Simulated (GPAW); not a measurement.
# TlBr (Pm-3m): changed settings of a GW run in GPAW

What do changed inputs do to GW on TlBr (Pm-3m)?

Method: PBE and many-body steps on it, plane waves, in GPAW 26.7.0.

### 1. Set-up

The structure is cubic, space group Pm-3m (No. 221). The conventional cell has a = 3.980 Å, b = 3.980 Å, c = 3.980 Å, α = 90.00°, β = 90.00°, γ = 90.00°. Tl has 8 Br at 3.45 Å nearest. Br has 8 Tl at 3.45 Å nearest. Farther neighbours and most contacts between anions are not listed.

Structure file:

```xyz
2
Lattice="3.9800 0.0000 0.0000 0.0000 3.9800 0.0000 0.0000 0.0000 3.9800" Properties=species:S:1:pos:R:3 pbc="T T T"
Tl    0.0000    0.0000    0.0000
Br    1.9900    1.9900    1.9900
```

The cell and positions come from the Crystallography Open Database and are kept as given unless a step says otherwise. Spin-orbit coupling is left out unless a step names it.

### 2. Base

This step: GPAW 26.7.0; G0W0 on PBE, plane waves, PAW.

G0W0 replaces the xc potential by the self-energy, built once from these orbitals. Only a window of levels is corrected, while the sums run over the empty bands that the input names.

The input, run.py:

```python
import json
import numpy as np
from gpaw.mpi import world
from gpaw.response.g0w0 import G0W0

gw = G0W0('full.gpw',
    filename='gw',
    kpts=[0, 4],
    bands=(8, 12),
    ecut=105,
    nbands=154,
    integrate_gamma='WS',
    ppa=True)
gw.calculate()
res = {mode: {k: v for k, v in r.items() if k != 'sigma_eskwn'}
       for mode, r in gw.all_results.items()}

if world.rank == 0:
    with open('result.json', 'w') as f:
        json.dump(res, f, default=lambda x: x.tolist())
```

On the command line:

```sh
$ mpirun -n 4 gpaw python run.py
```

Numbers of over 12 decimals in the logs are rounded to 6 here.

The program printed:

```text
Using integrator: PointIntegrator
FrequencyGridDescriptor(from 0.000+0.000j to 0.000+27.211j eV, 2 points)
Nonperiodic BCs:  [False False False]
Using integrator: PointIntegrator
FrequencyGridDescriptor(from 0.000+0.000j to 0.000+27.211j eV, 2 points)
Nonperiodic BCs:  [False False False]
  ___  _ _ _
 |   || | | |
 | | || | | |
 |__ ||_____|
 |___|

BZ k-points: Symmetries present (total): 48

  [... matrices ...]
64 k-points: 4 x 4 x 4 Monkhorst-Pack grid + [1/8,1/8,1/8]
10 k-points in the irreducible part of the Brillouin zone
       k-points in crystal coordinates                weights
   0:     0.00000000    0.00000000    0.00000000          1/64
   1:     0.25000000    0.00000000    0.00000000          6/64
   2:     0.25000000    0.25000000    0.00000000         12/64
   3:     0.25000000    0.25000000    0.25000000          8/64
   4:     0.50000000    0.00000000    0.00000000          3/64
   5:     0.50000000    0.25000000    0.00000000         12/64
   6:     0.50000000    0.25000000    0.25000000         12/64
   7:     0.50000000    0.50000000    0.00000000          3/64
   8:     0.50000000    0.50000000    0.25000000          6/64
   9:     0.50000000    0.50000000    0.50000000          1/64

Distributing spins, k-points and bands (1 x 2 x 4) over 4 processes
Number of blocks: 1

Quasi particle states:
k-points (IBZ indices): [0, 4]
Band range: (8, 12)
  [... matrices ...]
Computational parameters:
Plane wave cut-off: 105 eV
Number of bands: 154
Coulomb cutoff: None
Broadening: 0.1 eV

fxc modes: GW
Kernel: RPA
Using Godby-Needs plasmon-pole approximation:
  Fitting energy: i*E0, E0 = 1.000 Hartree
Summing all q:

Calculating screened Coulomb potential
No Coulomb truncation
FrequencyGridDescriptor(from 0.000+0.000j to 0.000+27.211j eV, 2 points)
Removing empty qpoint cache files...

Calculating chi0 body with:
    Ground state adapter containing:
    Number of spins: 1
    Number of kpoints: 64
    Number of irreducible kpoints: 10
    Number of completely occupied states: 10
    Number of partially occupied states: 10
    Occupied states memory: 1.220703125 M / cpu

    Linear response parametrization:
    q_c: [0.0, 0.0, 0.0]
    Number of frequency points: 2
    Planewave cutoff: 105.0
    Number of bands: 154
    Number of planewaves: 171
    Broadening (eta): 1e-06
    comm.size: 4
    kncomm.size: 4
    blockcomm.size: 1

    Memory estimate of potentially large arrays:
        chi0_wGG: 0.892365 M / cpu
Integrating chi0 body.

Symmetries of q_c:
    Direct symmetries (Uq -> q): 48
    Indirect symmetries (TUq -> q): 0
In total 48 allowed symmetries.

  [... matrices ...]
10 groups of equivalent kpoints. 84.375% reduction.

Integral kind: response function
Integrating chi0 head and wings.

Symmetries of q_c:
    Direct symmetries (Uq -> q): 48
    Indirect symmetries (TUq -> q): 0
In total 48 allowed symmetries.

  [... matrices ...]
10 groups of equivalent kpoints. 84.375% reduction.

Integral kind: response function wings

Calculating chi0 body with:
    Ground state adapter containing:
    Number of spins: 1
    Number of kpoints: 64
    Number of irreducible kpoints: 10
    Number of completely occupied states: 10
    Number of partially occupied states: 10
    Occupied states memory: 1.220703125 M / cpu

    Linear response parametrization:
[... the further q-points ...]

Results:
f:      Occupation numbers
eps:     KS-eigenvalues [eV]
vxc:     KS vxc [eV]
exx:     Exact exchange [eV]
sigma:   Self-energies [eV]
dsigma:  Self-energy derivatives
Z:       Renormalization factors
qp:      QP-energies [eV]

k-point 0 (0): (0.000, 0.000, 0.000)                GW
band       f     eps     vxc     exx   sigma  dsigma       Z      qp
                                                                   GW
   8   1.000   1.839 -15.021 -18.730   2.544  -0.278   0.782   0.927
   9   1.000   1.839 -15.021 -18.730   2.544  -0.278   0.782   0.927
  10   0.000  10.163  -9.274  -5.135  -4.031  -0.228   0.815  10.251
  11   0.000  10.163  -9.274  -5.135  -4.031  -0.228   0.815  10.251

k-point 1 (4): (0.500, 0.000, 0.000)                GW
band       f     eps     vxc     exx   sigma  dsigma       Z      qp
                                                                   GW
   8   1.000   2.341 -16.115 -19.673   2.479  -0.275   0.785   1.493
   9   1.000   3.171 -16.654 -18.881   1.347  -0.250   0.800   2.468
  10   0.000   4.983 -10.224  -6.880  -3.113  -0.208   0.828   5.173
  11   0.000   8.878 -11.053  -6.604  -3.818  -0.223   0.818   9.394
```

It took 29 s on 4 MPI ranks of Arm Neoverse V2, shared host; peak memory 1.2 GiB; 1.9 min of CPU time.

Numbers from this step:

| Property | Result |
| --- | --- |
| G0W0 gap on the points computed | 2.706 eV |
| least direct G0W0 gap on the computed points | 2.706 eV |
| Z at the valence top | 0.8001 |
| Z at the conduction bottom | 0.8276 |
| starting gap on the mesh | 1.811 eV |
| k of the valence top | 0.5, 0, 0 |
| k of the conduction bottom | 0.5, 0, 0 |

The gap on the mesh goes from 1.81 eV to 2.71 eV, a correction of +0.89 eV.

### 3. Point off the mesh

run.py: that of step 2 with these lines changed.

```diff
@@ -7,6 +7,6 @@
     filename='gw',
-    kpts=[0, 4],
+    kpts=[[0.137, 0.291, 0]],
     bands=(8, 12),
-    ecut=105,
-    nbands=154,
+    ecut=140,
+    nbands=237,
     integrate_gamma='WS',
```

On the command line:

```sh
$ mpirun -n 4 gpaw python run.py
```

The program printed:

```text

--- the script ended with ---
ValueError: Could not find k-point: [0.137, 0.291, 0]
```

Elapsed: 12 s, on 4 MPI ranks; peak memory 0.57 GiB.

The run stopped with an error after 12 s.

The program's words: ValueError: Could not find k-point: [0.137, 0.291, 0]

The fault put into this input: point off the mesh.

### 4. The runs together

Times are wall times on 4 MPI ranks of Arm Neoverse V2, shared host, good to a factor of about two.

| run | mesh | bands | screening cutoff (eV) | DFT gap (eV) | gap on the mesh (eV) | direct (eV) | time |
| --- | --- | --- | --- | --- | --- | --- | --- |
| base | 4×4×4 | 154 | 105 | 1.811 | 2.706 | 2.706 | 29 s |

### 5. Outcome

| Item | Value |
| --- | --- |
| base | 2.706 eV |
| known limits | not at the basis limit; no spin-orbit coupling; coarse k mesh |

Bands and cutoff are finite, so the gap is not at the basis limit. The miss can reach some tenths of an eV and take either sign; the mesh is an error of its own. These stock PAW sets were not made for GW; the filled d or f shell of Br lies in the frozen core, which bears on start and correction. In the G0W0 run levels were corrected at 2 k points alone, so a gap called «on the mesh» is the least over those, and an edge elsewhere would be missed. The 4×4×4 mesh is coarse for this cell, which bears on the long-range parts of exchange and screening. Where an edge is built on 6p states of lead, bismuth or thallium, scalar-relativistic gaps usually stand too wide, by a few tenths to over one eV. The many-body steps are scalar-relativistic: spin-orbit coupling is not in them.

[Paths, hosts, dates, memory and timing lines, banners, echoed tables and standing remarks are left out of the program output.]

[Logs are printed without paths, hosts, clocks, repeated set-up lines and the standing remarks that a program may print on its own settings, such as how far it seeks lower states.]

[Runs of the session that timed out or met a known fault of the program may be left out.]

[Hosts, paths, dates, database ids (printed as entryN), source tags and the programs' standing remarks are cut or masked in the printed files.]
